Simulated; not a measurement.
## EuAl2Si2: which magnetic order is lowest

A self-consistent run ends on one state, which hangs on the start. Several orders of EuAl2Si2 are therefore started and their energies compared.

Method: PBE with U = 6 eV on Eu f; plane-wave spin-polarised DFT, collinear, PAW, self-consistent single point; PAW set soft_1.

**1. The structure**

The structure is trigonal, space group P-3m1 (No. 164). Conventional cell: a = 4.181 Å, b = 4.181 Å, c = 7.259 Å, α = 90.00°, β = 90.00°, γ = 120.00°. Nearest to Eu lie 6 Si at 3.07 Å. Al has 4 Si at 2.54 to 2.67 Å nearest. Nearest to Si lie 4 Al at 2.54 to 2.67 Å and 3 Eu at 3.07 Å. Farther neighbours are not listed.

**2. Run 1 (ferro +)**

The first start has every moment pointing the same way.

The input, input.yaml:

```yaml
crystal:
  lattice:
    - [4.181, 0.0, 0.0]
    - [-2.0905, 3.6208522132, 0.0]
    - [0.0, 0.0, 7.259]
  atoms:
    - { symbol: Eu, position: [0.0, 0.0, 0.0], spin: 7.0 }
    - { symbol: Al, position: [0.3333333333, 0.6666666667, 0.6298] }
    - { symbol: Al, position: [0.6666666667, 0.3333333333, 0.3702] }
    - { symbol: Si, position: [0.3333333333, 0.6666666667, 0.2617] }
    - { symbol: Si, position: [0.6666666667, 0.3333333333, 0.7383] }
magnetization:
  spin_polarized: true
kpoints:
  mp_grid: { grid: [8, 8, 4] }
hamiltonian:
  xc: pbe
  hubbard:
    sites: [{ species: Eu, l: f, u_eff: 6.0 }]
    projectors: ortho-atomic
  pseudopotentials: { kind: paw, paw: { folder: soft_1 } }
scf:
  occupations: { method: fermi_dirac, width: 0.05 }
  lower_state_search: "off"
checkpoint:
  write: ground.run
  compress: false
  write_wavefunctions: false
  write_every: 100000
```

The run is started by

```
dft run input.yaml --threads 4 --pin off --max-ram 8192MiB --backend cpu --events-out ev --progress --plain --runs-dir out
```

Numbers of over 12 decimals in the logs are rounded to 6 here.

Log:

```text
Engine: dft, x86_64-unknown-linux-gnu
Pseudopotentials: kind: paw
Pseudopotential: Eu, paw, valence charge 17, recommended cutoff 420 eV (normal), soft_1/Eu.paw
Pseudopotential: Al, paw, valence charge 3, recommended cutoff 420 eV (normal), soft_1/Al.paw
Pseudopotential: Si, paw, valence charge 4, recommended cutoff 420 eV (normal), soft_1/Si.paw
Functional definition: PBE
  parameter kappa = 0.804
  parameter beta = 0.066725
  exchange = pbe_x(kappa = kappa, mu = beta*pi^2/3)
  correlation = pbe_c(beta = beta)
Crystal: 5 atoms, lattice volume = 109.892 Å³
Basis set: ecut = 420 eV, 2071 PW (Γ)
Bands: 24, of which v1, the nominal top of the filled ones, is band 16 counted from 1 (15 counted from 0)
Symmetry: 12 space group operations
Space group: P-3m1 (ITA 164), of the structure as read, at distance tolerance 4.8e-5 Å
Magnetic group: BNS 164.85 (UNI 1315), of the structure as read, at distance tolerance 4.8e-5 Å
k-points: 35 of 256
Non-local potential: Eu, projectors of the file, l = 0: 3, l = 1: 2, l = 2: 2, l = 3: 3
Non-local potential: Al, projectors of the file, l = 0: 2, l = 1: 2, l = 2: 1
Non-local potential: Si, projectors of the file, l = 0: 2, l = 1: 2, l = 2: 1
PAW form: soft (Blöchl's): semilocal exchange-correlation on the pseudo side does not see the compensation charge
PAW one-centre angular grid: Eu, 590 points (default); XC on 64 Gauss nodes
PAW one-centre angular grid: Al, 110 points (default); XC on 64 Gauss nodes
PAW one-centre angular grid: Si, 110 points (default); XC on 64 Gauss nodes
Initial density: superposition of atomic densities (chi_scale 0.1, normalization cell)
Starting moments: Σ|m| = 7 μB on 1 of 5 sites
Initial wavefunctions: pseudopotential atomic-orbital guess
Functional: x = pbe(κ = 0.804, μ = 0.219515), c = pbe(β = 0.066725)
SCF iter   1: F=—  HF=-11113.266466 eV  |F-HF|=—  |Δ(HF+E_count)|=         —  Δρ=1.74e-1 (↑1.74e-1 ↓1.31e-1)  dr2=4.02e0  dr2_m=2.31e1  M=7.120 μB ∫|m|=7.533 μB  β_m=1.00  ethr=3.10e-3  ⟨swp⟩=7.2  Hψ=9631  notcnv=0
preconditioner: auto → Kerker (q_TF=auto, 2.209 Å⁻¹)  [metal: Δε(μ)=0.112 eV  Ē_g=8.897 eV  σ=0.050 eV  W_gap=0.41  n_scr=22 (ndim 8)  ℏωp=18.1 eV  f_vac=0.000  D(μ)=0.80/eV (n_scr^D=2)]
spin=Collinear: Kerker preconditioning applied to the charge; magnetization (m = ρ↑ − ρ↓) channel mixes plain (no charge-response kernel on spin).
SCF iter   2: F=—  HF=-11107.584224 eV  |F-HF|=—  |Δ(HF+E_count)|=    5.68e0  Δρ=3.07e-2 (↑3.07e-2 ↓1.61e-2)  dr2=1.59e0  dr2_m=3.62e-1  M=7.031 μB ∫|m|=7.339 μB  β_m=1.00  ethr=3.10e-3  ⟨swp⟩=3.1  Hψ=4631  notcnv=0  defer=127
SCF iter   3: F=—  HF=-11109.339620 eV  |F-HF|=—  |Δ(HF+E_count)|=    1.76e0  Δρ=6.71e-3 (↑6.71e-3 ↓6.29e-3)  dr2=3.16e-1  dr2_m=1.44e-3  M=7.017 μB ∫|m|=7.264 μB  β_m=1.00  ethr=3.10e-3  ⟨swp⟩=3.4  Hψ=3735  notcnv=0  defer=129
SCF iter   4: F=—  HF=-11111.946124 eV  |F-HF|=—  |Δ(HF+E_count)|=    2.61e0  Δρ=2.78e-3 (↑2.57e-3 ↓2.78e-3)  dr2=2.45e-2  dr2_m=2.67e-3  M=7.020 μB ∫|m|=7.251 μB  β_m=0.30  ethr=1.02e-3  ⟨swp⟩=2.8  Hψ=3376  notcnv=0  defer=129
SCF iter   5: F=—  HF=-11113.578835 eV  |F-HF|=—  |Δ(HF+E_count)|=    1.63e0  Δρ=3.31e-3 (↑2.49e-3 ↓3.31e-3)  dr2=1.25e-2  dr2_m=6.32e-3  M=7.017 μB ∫|m|=7.240 μB  β_m=0.30  ethr=7.90e-5  ⟨swp⟩=2.5  Hψ=3518  notcnv=0  defer=114
Mixer restart at iter 5: flushing history
spin-set hold released at iteration 5 (site moments contracting): the magnetisation degrees of freedom join the quasi-Newton model from the next iteration; the mixer history was flushed
SCF iter   6: F=—  HF=-11114.165360 eV  |F-HF|=—  |Δ(HF+E_count)|=   5.87e-1  Δρ=3.31e-3 (↑2.46e-3 ↓3.31e-3)  dr2=8.37e-3  dr2_m=7.09e-3  M=7.016 μB ∫|m|=7.236 μB  β_m=0.63  ethr=4.03e-5  ⟨swp⟩=2.5  Hψ=2610  notcnv=0  defer=114
SCF iter   7: F=—  HF=-11114.879393 eV  |F-HF|=—  |Δ(HF+E_count)|=   7.14e-1  Δρ=2.52e-3 (↑2.52e-3 ↓1.14e-3)  dr2=3.53e-3  dr2_m=3.13e-3  M=7.013 μB ∫|m|=7.227 μB  β_m=0.82  ethr=2.70e-5  ⟨swp⟩=3.0  Hψ=4049  notcnv=0  defer=114
SCF iter   8: F=—  HF=-11114.882231 eV  |F-HF|=—  |Δ(HF+E_count)|=   2.84e-3  Δρ=1.22e-3 (↑1.22e-3 ↓4.24e-4)  dr2=2.92e-3  dr2_m=2.02e-4  M=7.020 μB ∫|m|=7.236 μB  β_m=0.67  ethr=1.14e-5  ⟨swp⟩=2.2  Hψ=3387  notcnv=0  defer=113
SCF iter   9: F=—  HF=-11114.880983 eV  |F-HF|=—  |Δ(HF+E_count)|=   1.25e-3  Δρ=2.10e-4 (↑1.74e-4 ↓2.10e-4)  dr2=3.50e-4  dr2_m=4.68e-6  M=7.017 μB ∫|m|=7.234 μB  β_m=0.84  ethr=9.41e-6  ⟨swp⟩=2.2  Hψ=2548  notcnv=0  defer=113
SCF iter  10: F=—  HF=-11114.881082 eV  |F-HF|=—  |Δ(HF+E_count)|=   9.93e-5  Δρ=1.28e-4 (↑1.28e-4 ↓9.82e-5)  dr2=1.27e-4  dr2_m=9.58e-7  M=7.017 μB ∫|m|=7.235 μB  β_m=0.92  ethr=1.13e-6  ⟨swp⟩=2.0  Hψ=2119  notcnv=0  defer=113
SCF iter  11: F=—  HF=-11114.881122 eV  |F-HF|=—  |Δ(HF+E_count)|=   4.04e-5  Δρ=2.30e-5 (↑2.02e-5 ↓2.30e-5)  dr2=7.08e-6  dr2_m=2.66e-8  M=7.017 μB ∫|m|=7.235 μB  β_m=0.87  ethr=4.09e-7  ⟨swp⟩=2.3  Hψ=2335  notcnv=0  defer=113
SCF iter  12: F=—  HF=-11114.881123 eV  |F-HF|=—  |Δ(HF+E_count)|=   6.23e-7  Δρ=5.94e-6 (↑4.27e-6 ↓5.94e-6)  dr2=2.93e-7  dr2_m=9.57e-9  M=7.017 μB ∫|m|=7.235 μB  β_m=0.93  ethr=2.28e-8  ⟨swp⟩=2.1  Hψ=2507  notcnv=0  defer=113
iter 13 met the thresholds in force, and the SCF goes on: an eigenvalue changes by 0.53 meV, over its tolerance of 0.50 meV (output.eigenvalues, Limitations)
SCF iter  13: F=-11114.881123 eV  HF=-11114.881123 eV  |F-HF|=7.84e-9  |Δ(HF+E_count)|=   4.61e-8  Δρ=3.34e-6 (↑3.34e-6 ↓1.49e-6)  dr2=2.72e-8  dr2_m=3.21e-9  M=7.017 μB ∫|m|=7.235 μB  β_m=0.97  ethr=3.23e-10  ⟨swp⟩=10.9  Hψ=9313  notcnv=0
SCF iter  14: F=-11114.881123 eV  HF=-11114.881123 eV  |F-HF|=5.42e-10  |Δ(HF+E_count)|=   5.48e-9  Δρ=5.75e-7 (↑5.75e-7 ↓4.68e-7)  dr2=1.87e-9  dr2_m=9.14e-11  M=7.017 μB ∫|m|=7.235 μB  ethr=8.78e-11  ⟨swp⟩=1.0  Hψ=4382  notcnv=0
SCF 1 converged in 14 iterations: F = -11114.881123 eV  dr2 = 1.87e-9
  greatest PAW one-centre occupation: 1.000 electrons in one spin orbital (limit 2), on the Eu atom at site 0 (counted from 0), in its partial waves of l = 0
SCF converged after 14 iterations
an eigenvalue changed by more than its tolerance at an iteration that met the thresholds in force, so the SCF went on 1 time: the last check found none over its tolerance
Magnetization: 7.0171 μB (19.0085 up, 11.9915 down)
Absolute magnetization: 7.2351 μB (∫|ρ↑−ρ↓|, with the PAW one-centre terms)
Spin contamination: 0.0591 ħ² per cell (⟨S²⟩ above its minimum at these occupations)
Per-site moments (μB) at R_I (Å): [(6.875219, 1.267101), (-0.00755565, 1.047396), (-0.00755565, 1.047396), (-0.028534, 1.047396), (-0.028534, 1.047396)]
Free energy (F): -11114.881123 eV
Harris-Foulkes:  -11114.881123 eV  (|F-HF|=5.42e-10)
Internal energy: -11114.872571 eV  (E = F + TS)
E sigma→0 (E₀):  -11114.876847 eV
Entropy (-TS):   -0.008552 eV (-1.710 meV/atom)
Fermi energy:    7.850825 eV
--- Per-component energies (eV) ---
  E_band       = -18.741497
  E_kinetic    = 417.706769
  E_local      = -2847.807238  (includes V_loc(G=0)·N_el)
  E_nonlocal   = 744.193328
  E_hartree    = 1186.039518
  E_xc         = -334.155823
  E_vxc        = -324.050804  (∫ρ·V_xc dr)
  E_hubbard    = 0.239256  (on-site DFT+U / exact-exchange correction)
  E_vhub       = -20.345882  (the Hubbard potential's part of the band-sum identity)
  E_paw        = -8429.610026  (= ΣΔE_a)
  E_vpaw       = -360.517012  (= ΣTr[D̂ρ^β])
  E_aug_tail   = 0.000073  (compensation charges beyond the density's cutoff)
  E_ewald      = -1851.478428
  E_smearing   = -0.008552  (= −TS)
  E_closure    = -0.000000  (closes the sum)
  Σ components = -11114.881123   (vs F -11114.881123, Δ=0.00e0)
Occupation matrices written to <dir>
```

Elapsed: 3.5 s, on 4 threads of Intel Xeon Platinum 8488C (Sapphire Rapids), shared host; peak memory 0.57 GiB.

Site moment by atom:

| atom | site moment (μB) |
| --- | --- |
| Eu1 | 6.88 |
| Al2 | -0.01 |
| Al3 | -0.01 |
| Si4 | -0.03 |
| Si5 | -0.03 |

The run ends ferromagnetic, with moments up to 6.88 μB.

**3. Start 2: antiferro q=(0,1/2,0) +−**

Wavevectors q are in fractions of the reciprocal vectors of the first cell as typed.

Now an order with opposed moments, at the same cutoff and smearing.

This order needs a doubled cell of 10 atoms.

input.yaml, the sections that differ from step 2:

```yaml
crystal:
  lattice:
    - [4.181, 0.0, 0.0]
    - [-4.181, 7.2417044264, 0.0]
    - [0.0, 0.0, 7.259]
  atoms:
    - { symbol: Eu, position: [0.0, 0.0, 0.0], spin: 7.0 }
    - { symbol: Eu, position: [0.0, 0.5, 0.0], spin: -7.0 }
    - { symbol: Al, position: [0.3333333333, 0.3333333334, 0.6298] }
    - { symbol: Al, position: [0.3333333333, 0.8333333333, 0.6298] }
    - { symbol: Al, position: [0.6666666667, 0.1666666666, 0.3702] }
    - { symbol: Al, position: [0.6666666667, 0.6666666666, 0.3702] }
    - { symbol: Si, position: [0.3333333333, 0.3333333334, 0.2617] }
    - { symbol: Si, position: [0.3333333333, 0.8333333333, 0.2617] }
    - { symbol: Si, position: [0.6666666667, 0.1666666666, 0.7383] }
    - { symbol: Si, position: [0.6666666667, 0.6666666666, 0.7383] }
kpoints:
  mp_grid: { grid: [8, 4, 4] }
# magnetization, hamiltonian, scf, checkpoint: as in step 2
```

Log:

```text
[...]
Crystal: 10 atoms, lattice volume = 219.785 Å³
Basis set: ecut = 420 eV, 4225 PW (Γ)
Bands: 48, of which v1, the nominal top of the filled ones, is band 31 counted from 1 (30 counted from 0)
Symmetry: 4 space group operations
[...]
k-points: 46 of 128
[...]
Starting moments: Σ|m| = 14 μB on 2 of 10 sites
Starting magnetic order: antiferromagnet; a translation exchanges its spin sublattices: spin-degenerate at every k-point
[...]
WARN: the translation (0, 0.5, 0) carries every atom to within crystal.symmetry.tolerance of an atom of its element with the starting moment reversed, but both spin channels are solved: site 2 translated lies 7.07e-11 (fractional; 3.62e-10 Å) from site 3 (counted from 0 in this solve's list of atoms, which can differ from the deck's where the deck declares a space group, asks for a supercell or sets defects), and one [...]
SCF iter   1: F=—  HF=-22226.643463 eV  |F-HF|=—  |Δ(HF+E_count)|=         —  Δρ=1.54e-1 (↑1.54e-1 ↓1.54e-1)  dr2=8.16e0  dr2_m=4.63e1  M=-0.000 μB ∫|m|=14.884 μB  β_m=1.00  ethr=3.10e-3  ⟨swp⟩=8.0  Hψ=23809  notcnv=0  defer=205
[...]
SCF iter  16: F=-22229.751627 eV  HF=-22229.751627 eV  |F-HF|=7.12e-9  |Δ(HF+E_count)|=   6.43e-8  Δρ=3.47e-7 (↑3.47e-7 ↓3.33e-7)  dr2=7.79e-9  dr2_m=1.46e-11  M=-0.000 μB ∫|m|=14.346 μB  ethr=3.05e-11  ⟨swp⟩=2.0  Hψ=12049  notcnv=0
SCF 1 converged in 16 iterations: F = -22229.751627 eV  dr2 = 7.79e-9
[...]
SCF converged after 16 iterations
[...]
Magnetization: -0.0000 μB (31.0000 up, 31.0000 down)
Absolute magnetization: 14.3476 μB (∫|ρ↑−ρ↓|, with the PAW one-centre terms)
[...]
Per-site moments (μB) at R_I (Å): [(6.876653, 1.267101), (-6.876657, 1.267101), (-0.00141917, 1.047396), (0.00141923, 1.047396), (0.00141923, 1.047396), (-0.00141917, 1.047396), (0.00228623, 1.047396), (-0.00228596, 1.047396), (-0.00228596, 1.047396), (0.00228623, 1.047396)]
Free energy (F): -22229.751627 eV
[...]
Internal energy: -22229.732188 eV  (E = F + TS)
E sigma→0 (E₀):  -22229.741907 eV
Entropy (-TS):   -0.019440 eV (-1.944 meV/atom)
Fermi energy:    7.860304 eV
[...]
Occupation matrices written to <dir>
```

Run time: 14 s. Hardware: 4 threads; peak memory 1.3 GiB.

Site moment by atom:

| atom | site moment (μB) |
| --- | --- |
| Eu1 | 6.88 |
| Eu2 | -6.88 |
| Al3 | 0.00 |
| Al4 | 0.00 |
| Al5 | 0.00 |
| Al6 | 0.00 |
| Si7 | 0.00 |
| Si8 | 0.00 |
| Si9 | 0.00 |
| Si10 | 0.00 |

The run ends antiferromagnetic, with moments up to 6.88 μB, 1.06 meV an atom above the first run in free energy.

**4. Energies of the orders**

Lowest of the starts tried; no proof of the ground state. Ranking, by row:

| typed order | final state | order kept | energy over the lowest (meV an atom) | energy (meV a magnetic atom) | largest moment (μB) | net moment (μB a cell) | atoms |
| --- | --- | --- | --- | --- | --- | --- | --- |
| ferro + | ferromagnetic | yes | 0 | 0 | 6.875 | 7.017 | 5 |
| antiferro q=(0,1/2,0) +- | antiferromagnetic | yes | 1.062 | 5.309 | 6.877 | 0 | 10 |

**5. What came out**

```json
{
  "lowest state found": "ferromagnetic (typed ferro +)",
  "largest site moment in that state": "6.88 μB",
  "net moment a cell in that state": "7.02 μB",
  "next state": "antiferromagnetic, 5.31 meV a magnetic atom higher"
}
```

What this shows: Of the runs that finished, the ferromagnetic state from the start «ferro +» lies lowest, with moments up to 6.88 μB, 5.3 meV a magnetic atom below the next, an antiferromagnetic state. The moments on Eu change by no more than 1 % between the orders, so they keep their size. A coupling run on the lowest state with moments reads a negative rotation (-1.9 meV a cell at q = (0.00, 0.00, -0.50) of its cell, a point of a coarse mesh), so another order, collinear or not, may lie lower; for orders in the ranking the self-consistent energies outweigh this reading.

Caveats: Only free energies at a smearing of 0.05 eV are compared; with states at the Fermi level the differences shift at zero width. Only 2 distinct end states were reached, which is no proof of the ground state: further patterns and wavevectors are not in the ranking. The cell is a database entry; whether it is the phase that this substance takes at low temperature was not checked, so the results belong to this structure alone. The program's own search for lower states was off in the run that this rests on. The 4f shell is half filled, so it carries no orbital moment to first order.

[Logs and program files are shortened in this print: banners, set-up blocks, solver, clock and traceback lines can be left out without a mark of their own.]

[Logs are printed without paths, hosts, clocks, repeated set-up lines and the standing remarks that a program may print on its own settings, such as how far it seeks lower states.]

[Hosts, paths, dates, database ids (printed as entryN), source tags and the programs' standing remarks are cut or masked in the printed files.]

[Where a cell is said to come from a database of computed structures, the database is the Materials Project.]
